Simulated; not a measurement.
# V_Al-H2 (0) in a 64-atom cell of AlAs (F-43m), part 2 of 2

Aim: the structure, spin and electronic states of V_Al-H2 in AlAs (F-43m) with charge 0. The model is a cell of 64 host atoms with 1 Al taken out and 2 H put in.

Plane-wave PAW DFT, PBE; relaxation and single points of a defect supercell.

So far. Step 2 (Geometry, PBE): Neighbours of the added atoms: H64: As8 1.51, H65 2.05, As46 3.02 Å; H65: As31 1.51, H64 2.05, As46 3.02 Å.

### Step 3. Single point on the relaxed structure

Level of this step: plane-wave PAW DFT, PBE; single point of a neutral defect supercell on the structure relaxed with PBE.

Defect states can disperse in a cell of this size, so the energy is taken again at a 2×2×2 shifted mesh, on the relaxed structure. This run also reports how far each state near the gap is spread, and the spin density at the nuclei.

The sampling is now a 2×2×2 shifted mesh.

The input, q0_M1.point/input.yaml:

```yaml
crystal:
  checkpoint: "../q0_M1.relax_smeared.run"
  host: checkpoint
basis:
  ecutwfc: 420
  xc_grid: 2
hamiltonian:
  xc: pbe
kpoints:
  mp_grid: { grid: [2, 2, 2], shift: [0.5, 0.5, 0.5] }
magnetization:
  spin_polarized: true
  initial_magnetization: 1
  spin_locking: { lock_magnetization: hard }
scf:
  occupations: { method: fermi_dirac, width: 0.01 }
  max_iter: 60
output:
  forces: true
  eigenvalues: true
  charged_corrections:
    epsilon: 9.5
    static_epsilon: 11.56
    defect_position: [0.5, 0.5, 0.5]
  eigenstates: { localisation: true }
  populations: true
  efg: {}
  band_densities: [{ bands: [v1, v1] }, { bands: [c1, c1] }]
  write_density: true
  write_potential: true
  volumetric_format: npy
checkpoint:
  read: "../q0_M1.relax_smeared.run"
  write: "../q0_M1.point.run"
  compress: false
  write_wavefunctions: false
  write_every: 100000
```

Command:

```sh
> dft run input.yaml --threads 4 --pin off --max-ram 7536MiB --backend cpu --events-out ev --progress --plain --runs-dir out
```

Numbers of over 12 decimals in the logs are rounded to 6 here.

Log:

```text
[...]
crystal.checkpoint: the structure is that of <dir>, a `relax` run, at its step 8: its result, under pbe at a charge of 0 e; 65 atoms read, 0 with a starting moment; crystal.structure_sha256 for this input is
[...]
Crystal: 65 atoms, lattice volume = 1503.393 Å³
Basis set: ecut = 420 eV, 29423 PW (Γ), exchange–correlation on 160×160×160 points (8 copies of the dense FFT grid, shifted against one another)
Bands: 353, of which v1, the nominal top of the filled ones, is band 288 counted from 1 (287 counted from 0)
Symmetry: 1 space group operations
[...]
k-points: 4 of 8 (time reversal used)
[...]
Starting moments: Σ|m| = 1 μB on 65 of 65 sites; this step starts from the density that it was given
[...]
SCF iter   8: F=-172119.090667 eV  HF=-172119.090667 eV  |F-HF|=1.29e-8  |Δ(HF+E_count)|=   1.84e-8  Δρ=6.58e-7 (↑5.52e-7 ↓6.58e-7)  dr2=4.49e-8  dr2_m=4.65e-10  M=1.000 μB ∫|m|=1.083 μB  ethr=1.74e-11  ⟨swp⟩=10.2  Hψ=18886  notcnv=0
SCF 1 converged in 8 iterations: F = -172119.090667 eV  dr2 = 4.49e-8
[...]
SCF converged after 8 iterations
Stability checked in part: among states of this total moment the steps that led to this state did not find it unstable. No probe was made; neither looks for a lower state of another moment (fixed_total_moment; see scf.lower_state_search)
Magnetization: 1.0000 μB (288.0000 up, 287.0000 down)
Absolute magnetization: 1.0779 μB (∫|ρ↑−ρ↓|, with the PAW one-centre terms)
[...]
Per-site moments (μB) at R_I (Å): [(0.000210133, 1.021859), (-0.000133044, 1.018595), (0.000327131, 1.021088), [... 62 left out ...]
Free energy (F): -172119.090667 eV
[...]
Internal energy: -172119.090667 eV  (E = F + TS)
E sigma→0 (E₀):  -172119.090667 eV
Entropy (-TS):   -0.000000 eV (-0.000 meV/atom)
Fermi energy:    5.998642 (↑ 6.885493, ↓ 5.896276) eV
[...]
--- Forces (eV/Å), atoms counted from 1 ---
  atom   1  Al     0.01043758    -0.00024140    -0.00001651
  atom   2  Al     0.02171408     0.00293110    -0.00199823
  [... 5 atoms left out ...]
  atom   8  As    -0.02443084    -0.02680496     0.02721812
  [... 22 atoms left out ...]
  atom  31  As    -0.02427917     0.02689386    -0.02671316
  [... 10 atoms left out ...]
  atom  42  Al     0.02139422     0.02589443     0.02579993
  [... 3 atoms left out ...]
  atom  46  As    -0.04886599    -0.08820114    -0.08888511
  [... 3 atoms left out ...]
  atom  50  Al     0.02171991    -0.02555824    -0.02662245
  atom  51  Al     0.01182279    -0.01323848     0.02543931
  [... 1 atom left out ...]
  atom  53  As    -0.04985049     0.09008338     0.09069310
  [... 5 atoms left out ...]
  atom  59  Al     0.01202413     0.02515553    -0.01411159
  [... 4 atoms left out ...]
  atom  64  H      0.10627578     0.09463941    -0.09480370
  atom  65  H      0.10600881    -0.09497552     0.09472677
  max |Σ_I F_I| component: 2.18e-5 eV/Å
--- PAW observables at the nuclei: V_zz in 10²¹ V/m², potentials from the cell's mean, atoms counted from 1 ---
  [... 14 lines on atoms farther from the defect left out ...]
  atom   8  As V_zz =    +8.826310   η = 0.1070   by run symmetry: allowed
            electrostatic potential = -4512.495954 V   contact ρ = 235486.531653 e/Å³   contact ρ_s (e/Å³): all electrons -0.036818, valence -0.042415
  [... 44 lines on atoms farther from the defect left out ...]
  atom  31  As V_zz =    +8.827173   η = 0.1069   by run symmetry: allowed
[...]
atom  42  Al V_zz =    -0.708107   η = 0.1761   by run symmetry: allowed
[...]
atom  46  As V_zz =    +7.430105   η = 0.0780   by run symmetry: allowed
[...]
atom  50  Al V_zz =    -0.697819   η = 0.1876   by run symmetry: allowed
[...]
atom  51  Al V_zz =    -0.871568   η = 0.2547   by run symmetry: allowed
[...]
atom  53  As V_zz =    +7.603908   η = 0.0797   by run symmetry: allowed
[...]
atom  59  Al V_zz =    -0.871754   η = 0.2545   by run symmetry: allowed
[...]
atom  64  H  V_zz =    +1.401934   η = 0.0106   by run symmetry: allowed
[...]
atom  65  H  V_zz =    +1.401823   η = 0.0106   by run symmetry: allowed
[...]
--- Band table (eV; the first three rows and the last of 8) ---
[...]
[... further k-points left out ...]
--- Löwdin populations: 65 sites ---
  site symbol       q [e]    m [muB]
     0     Al      2.6079    -0.0003
     1     Al      2.6086    -0.0009
  [... 5 atoms left out ...]
     7     As     15.1561     0.0069
  [... 22 atoms left out ...]
    30     As     15.1561     0.0069
  [... 10 atoms left out ...]
    41     Al      2.6212     0.0134
  [... 3 atoms left out ...]
    45     As     15.3325     0.3139
  [... 3 atoms left out ...]
    49     Al      2.6212     0.0131
    50     Al      2.6178    -0.0026
  [... 1 atom left out ...]
    52     As     15.3307     0.3202
  [... 5 atoms left out ...]
    58     Al      2.6178    -0.0026
  [... 4 atoms left out ...]
    63      H      0.9626     0.0000
    64      H      0.9626     0.0000
  spilling = 0.002914 (of n_electrons = 575.000000)
--- Band densities, each state counted as filled ---
  window                                       electrons  max residual (eV)  cut levels
  bands: [v1, v1]                    1.000000 + 1.000000             3.2e-4           0
  bands: [c1, c1]                    1.000000 + 1.000000             1.7e-4           0
```

Run time: 10 min. Hardware: 4 threads of Arm Neoverse N1, shared host; peak memory 6.2 GiB; 41 min of CPU time.

Under PBE at a 2×2×2 shifted mesh the largest force component on this structure is 0.11 eV/Å, so it isn't at rest in these settings.

From eigenstates.tsv, first k-point; energies on the run's zero. The participation number counts the atoms that a state is spread over, of 65; bands count from 0.

```csv
spin,band,energy (eV),occupation,participation,largest share on,share
down,281,5.294,1.00,33.5,As46,0.07
down,282,5.298,1.00,38.6,As13,0.06
down,283,5.407,1.00,46.4,As40,0.03
down,284,5.513,1.00,29.0,As46,0.10
down,285,5.623,1.00,45.4,As60,0.04
down,286,5.760,1.00,37.0,As46,0.08
down,287,6.239,0.00,8.0,As53,0.24
down,288,7.819,0.00,58.3,Al1,0.03
down,289,7.839,0.00,58.2,Al10,0.03
down,290,7.873,0.00,58.3,Al3,0.03
down,291,8.033,0.00,56.7,Al12,0.03
up,282,5.273,1.00,38.0,As13,0.06
up,283,5.392,1.00,46.5,As40,0.03
up,284,5.416,1.00,42.0,As46,0.06
up,285,5.586,1.00,42.3,As60,0.04
up,286,5.710,1.00,50.0,As46,0.04
up,287,5.964,1.00,11.3,As53,0.19
up,288,7.812,0.00,58.4,Al1,0.03
up,289,7.833,0.00,58.4,Al10,0.02
up,290,7.868,0.00,58.4,Al3,0.03
up,291,8.028,0.00,57.2,Al12,0.03
up,292,8.400,0.00,58.8,Al57,0.03
```

Under PBE at the first k-point of a 2×2×2 shifted mesh, the highest filled state is spin up, spread over 11 of 65 atoms, and the lowest empty one, 0.27 eV above it, is spin down, spread over 8 of 65 atoms.

Valence electrons by atom (Löwdin), nearest atoms first, with the excess over far atoms of the same element, which can also hold differences between inequivalent host sites (the log counts sites from 0):

```csv
atom,distance from the centre (Å),electrons,excess
H64,1.22,0.963,-
H65,1.22,0.963,-
As53,2.40,15.331,-0.007
As46,2.41,15.332,-0.006
As8,2.73,15.156,-0.182
As31,2.73,15.156,-0.182
Al50,3.98,2.621,0.012
Al42,3.99,2.621,0.012
```

The largest moments in the atoms' spheres: As53 0.14, As46 0.13, As54 0.02, As45 0.02, As56 0.02, As55 0.02 μB.

Isotropic hyperfine couplings from the contact spin densities (Fermi contact term with core polarisation, no dipolar part), the largest:

```
atom  isotope  distance from the centre (Å)  contact spin density (e/Å³)  A (MHz)
As46     75As                          2.41                         1.62    184.9
As53     75As                          2.40                         1.62    184.1
As54     75As                          6.23                        0.122     13.9
As45     75As                          6.24                        0.121     13.7
Al51     27Al                          4.02                      -0.0500     -8.6
Al59     27Al                          4.02                      -0.0499     -8.6
Al58     27Al                          4.02                      -0.0490     -8.5
Al44     27Al                          4.02                      -0.0490     -8.5
Al42     27Al                          3.99                       0.0355      6.1
As56     75As                          6.24                       0.0534      6.1
```

Spin density in the ac plane at fractional y = 0.500, through the centre, with atoms of Al within 0.45 Å of it.

Values in units of 1e-2 e/Å³, 13 rows by 16 columns, each cell a mean:
```
 0.0  0.0  0.0  0.0  0.0  0.0  0.0  0.0  0.0  0.0  0.0  0.0  0.0  0.0  0.0  0.0
 0.0  0.0  0.0  0.0  0.0  0.0  0.0  0.0  0.0  0.0  0.0  0.0  0.1  0.1  0.0  0.0
 0.0  0.0  0.0  0.0  0.0  0.0  0.0  0.0  0.0  0.0  0.0  0.0  0.1  0.2  0.1  0.0
 0.0  0.0  0.0  0.0  0.0  0.0  0.0  0.0  0.1  0.1 -0.1 -0.1  0.0  0.0  0.0  0.0
 0.0  0.0  0.0  0.0  0.0  0.0  0.0  0.1  0.4  0.9  0.5 -0.1  0.0  0.0  0.0  0.0
 0.0  0.0  0.0  0.0  0.0  0.0  0.0  0.1  0.4  0.9  0.6  0.1  0.0  0.0  0.0  0.0
 0.0  0.0  0.0  0.0  0.0  0.0  0.0  0.0  0.0  0.1  0.1  0.0  0.0  0.0  0.0  0.0
 0.0  0.0  0.0  0.0  0.0  0.0  0.0  0.1  0.5  1.2  0.8  0.1  0.0  0.0  0.0  0.0
 0.0  0.0  0.0  0.0  0.0  0.0  0.0  0.1  0.3  0.7  0.3 -0.1  0.0  0.0  0.0  0.0
 0.0  0.0  0.0  0.0  0.0  0.0  0.0  0.0  0.0  0.0 -0.1  0.0  0.0  0.0  0.0  0.0
 0.0  0.0  0.0  0.0  0.0  0.0  0.0  0.0  0.0  0.0  0.0  0.0  0.1  0.2  0.1  0.0
 0.0  0.0  0.0  0.0  0.0  0.0  0.0  0.0  0.0  0.0  0.0  0.0  0.1  0.1  0.0  0.0
 0.0  0.0  0.0  0.0  0.0  0.0  0.0  0.0  0.0  0.0  0.0  0.0  0.0  0.0  0.0  0.0
```
Columns run along a (11.5 Å), rows up along c (11.5 Å). Atoms in or near the plane, at fractional coordinates: Al at (0.00, 0.00), Al at (0.25, 0.25), Al at (0.00, 0.50), Al at (0.25, 0.76), Al at (0.50, 0.00), Al at (0.75, 0.25), Al at (0.75, 0.75).

Electrostatic potential energy in the ac plane at fractional y = 0.500, through the centre, with atoms of Al within 0.45 Å of it. With pseudopotentials it is smooth inside the atoms' cores, unlike the true potential.

Ten even steps from '_' (-11 eV) to '@' (10 eV), each cell a mean:
```
--__::**%%@@@@@@@@@@@@@@%%++__..--__..**%%@@@@@@@@@@@@@@%%==__..
..--**%%%%@@@@@@@@@@@@@@%%##==::..::++##%%@@@@@@@@@@@@@@%%##==..
####%%%%%%%%%%%%%%%%%%%%%%%%%%######%%%%%%%%@@@@@@@@@@%%%%%%%%##
@@@@@@@@%%##**====++##%%%%@@@@@@@@@@@@@@%%%%##**++**##%%%%@@@@@@
@@@@@@@@%%++..______==##%%@@@@@@@@@@@@@@%%**::______==##%%@@@@@@
@@@@@@@@##--__==++....**%%@@@@@@@@@@@@@@%%==__--==....**%%@@@@@@
@@@@@@@@%%==__..::__::##%%@@@@@@@@@@@@@@%%==__::--__..**%%@@@@@@
@@@@@@@@%%##++::::--**%%@@@@@@@@@@@@@@@@%%##==....::++%%%%@@@@@@
%%%%@@%%%%%%%%%%##%%%%@@@@@@@@@@@@@@@@@@%%%%%%######%%%%%%%%@@%%
++**##%%%%@@@@@@@@@@@@@@@@@@@@@@@@@@@@@@@@@@@@@@@@@@@@@@%%%%##++
____==##%%@@@@@@@@@@@@@@@@@@%%@@@@@@@@@@@@@@@@@@@@@@@@@@%%**::__
++....**%%@@@@@@@@@@@@@@@@@@@@@@@@@@@@@@@@@@@@@@@@@@@@@@%%==__--
--__..**%%@@@@@@@@@@@@@@@@@@@@@@@@@@@@@@@@@@@@@@@@@@@@@@%%++__..
..::++%%%%@@@@@@@@@@@@@@@@@@%%@@@@@@@@@@@@@@@@@@@@@@@@@@%%##==..
####%%%%%%%%@@@@@@@@@@@@@@@@@@@@@@@@@@@@%%%%@@%%%%%%@@%%%%%%%%##
@@@@@@@@%%%%##******%%%%@@@@@@@@@@@@@@@@%%%%**++==++##%%%%@@@@@@
@@@@@@@@%%**::____..++##@@@@@@@@@@@@@@@@%%**..______--##%%@@@@@@
@@@@@@@@##--__--==__..**%%@@@@@@@@@@@@@@%%==__--++..__**%%@@@@@@
@@@@@@@@##==__::--__..##%%@@@@@@@@@@@@@@%%++__..::__::##%%@@@@@@
@@@@@@@@%%**--..__::++%%%%@@@@@@@@@@@@@@%%##++::..--**%%%%@@@@@@
%%%%@@%%%%%%########%%%%%%%%@@%%%%%%@@%%%%%%%%####%%%%%%%%%%@@%%
++**##%%%%@@@@@@@@@@@@@@%%%%##++++**##%%%%@@@@@@@@@@@@@@%%%%##++
____==##%%@@@@@@@@@@@@@@%%**::______--##%%@@@@@@@@@@@@@@%%**::__
++....**%%@@@@@@@@@@@@@@%%==__--++..__**%%@@@@@@@@@@@@@@##--__--
```
Columns run along a (11.5 Å; values clipped at the 3rd and 97th percentile), rows up along c (11.5 Å). Atoms in or near the plane, at fractional coordinates: Al at (0.00, 0.00), Al at (0.25, 0.25), Al at (0.00, 0.50), Al at (0.25, 0.76), Al at (0.50, 0.00), Al at (0.75, 0.25), Al at (0.75, 0.75).

Valence density in the ac plane at fractional y = 0.500, through the centre, with atoms of Al within 0.45 Å of it. It is the smooth field of the valence electrons, not physical close to the nuclei.

Values in e/Å³, 13 rows by 16 columns, each cell a mean:
```
0.14 0.18 0.09 0.04 0.03 0.07 0.16 0.16 0.13 0.18 0.10 0.04 0.03 0.07 0.16 0.16
0.12 0.14 0.15 0.13 0.12 0.14 0.15 0.12 0.12 0.15 0.15 0.12 0.11 0.14 0.15 0.12
0.03 0.07 0.17 0.15 0.13 0.18 0.09 0.04 0.03 0.07 0.16 0.16 0.14 0.17 0.09 0.04
0.03 0.06 0.15 0.13 0.12 0.16 0.07 0.02 0.02 0.06 0.16 0.13 0.11 0.17 0.08 0.03
0.09 0.12 0.16 0.15 0.13 0.12 0.08 0.05 0.05 0.11 0.18 0.16 0.15 0.17 0.14 0.10
0.16 0.18 0.11 0.05 0.04 0.05 0.10 0.10 0.06 0.09 0.10 0.06 0.05 0.09 0.17 0.17
0.09 0.16 0.08 0.03 0.02 0.03 0.07 0.08 0.05 0.06 0.05 0.03 0.02 0.06 0.15 0.12
0.16 0.18 0.12 0.07 0.05 0.06 0.10 0.10 0.06 0.10 0.12 0.08 0.06 0.10 0.16 0.17
0.06 0.10 0.16 0.17 0.15 0.13 0.08 0.04 0.04 0.10 0.18 0.18 0.16 0.18 0.12 0.07
0.02 0.06 0.15 0.11 0.10 0.16 0.07 0.02 0.02 0.06 0.15 0.12 0.09 0.17 0.08 0.03
0.04 0.09 0.17 0.17 0.15 0.18 0.11 0.05 0.04 0.09 0.16 0.17 0.16 0.18 0.11 0.05
0.14 0.16 0.14 0.10 0.09 0.12 0.16 0.15 0.14 0.16 0.14 0.09 0.08 0.12 0.16 0.15
0.11 0.17 0.08 0.03 0.03 0.06 0.15 0.14 0.11 0.17 0.09 0.03 0.03 0.06 0.16 0.13
```
Columns run along a (11.5 Å), rows up along c (11.5 Å). Atoms in or near the plane, at fractional coordinates: Al at (0.00, 0.00), Al at (0.25, 0.25), Al at (0.00, 0.50), Al at (0.25, 0.76), Al at (0.50, 0.00), Al at (0.75, 0.25), Al at (0.75, 0.75).

From the caveats of place-levels on the PBE run of this state at a 2×2×2 shifted mesh, each cut to its opening words:

- charge 0 (1 μB): its displacements don't fall off away from the defect: farther atoms stand 0.011 Å off the host's places

### Step 4. Summary of results

| Quantity | Value |
| --- | --- |
| charge | 0 |
| total moment | 1.00 μB, locked in the input |
| energy gained in the first finished relaxation of this state as set up | 1.11 eV, from the start as set up |
| largest displacement from the places given at the start | 0.29 Å |
| atoms nearest to the centre | H 1.22, H 1.22, As 2.40, As 2.41, As 2.73, As 2.73 Å |
| highest filled state at the first k-point | spin up, spread over 11 of 65 atoms |
| lowest empty state at the first k-point | 0.27 eV above it, spin down, spread over 8 of 65 atoms |
| largest contact hyperfine coupling | 185 MHz (75As, As46) |

In words: At charge 0 the cell relaxes by 1.11 eV from its start (a figure that depends in part on that start) in its first finished relaxation; after the last one (PBE) atoms stand up to 0.29 Å from the places given at the start; at the first k-point the highest filled state is spread over 11 of 65 atoms and the lowest empty one lies 0.27 eV above it. place-levels (PBE) holds charge 0 at 1 μB, and puts (0/−1) at 0.35 eV above the valence top, with a gap of 1.50 eV. The energy fell by 1.109 eV from the randomly displaced start; against the sites as typed, H65 ends farthest off, by 0.29 Å, once the mean shift is taken out. Keep in mind: PBE makes the gap too small and tends to spread out bound carriers; force components of up to 0.11 eV/Å remain in a run at the final settings.

[Logs are printed without paths, hosts, clocks, repeated set-up lines and the standing remarks that a program may print on its own settings, such as how far it seeks lower states.]

[Hosts, paths, dates, database ids (printed as entryN), source tags and the programs' standing remarks are cut or masked in the printed files.]

[A defect's name tells the site on which it was built; relaxed atoms can leave that site.]

[For some hosts the program warned that the k-mesh of the response run may be too coarse for force constants and the static dielectric constant; such warnings are not shown here.]
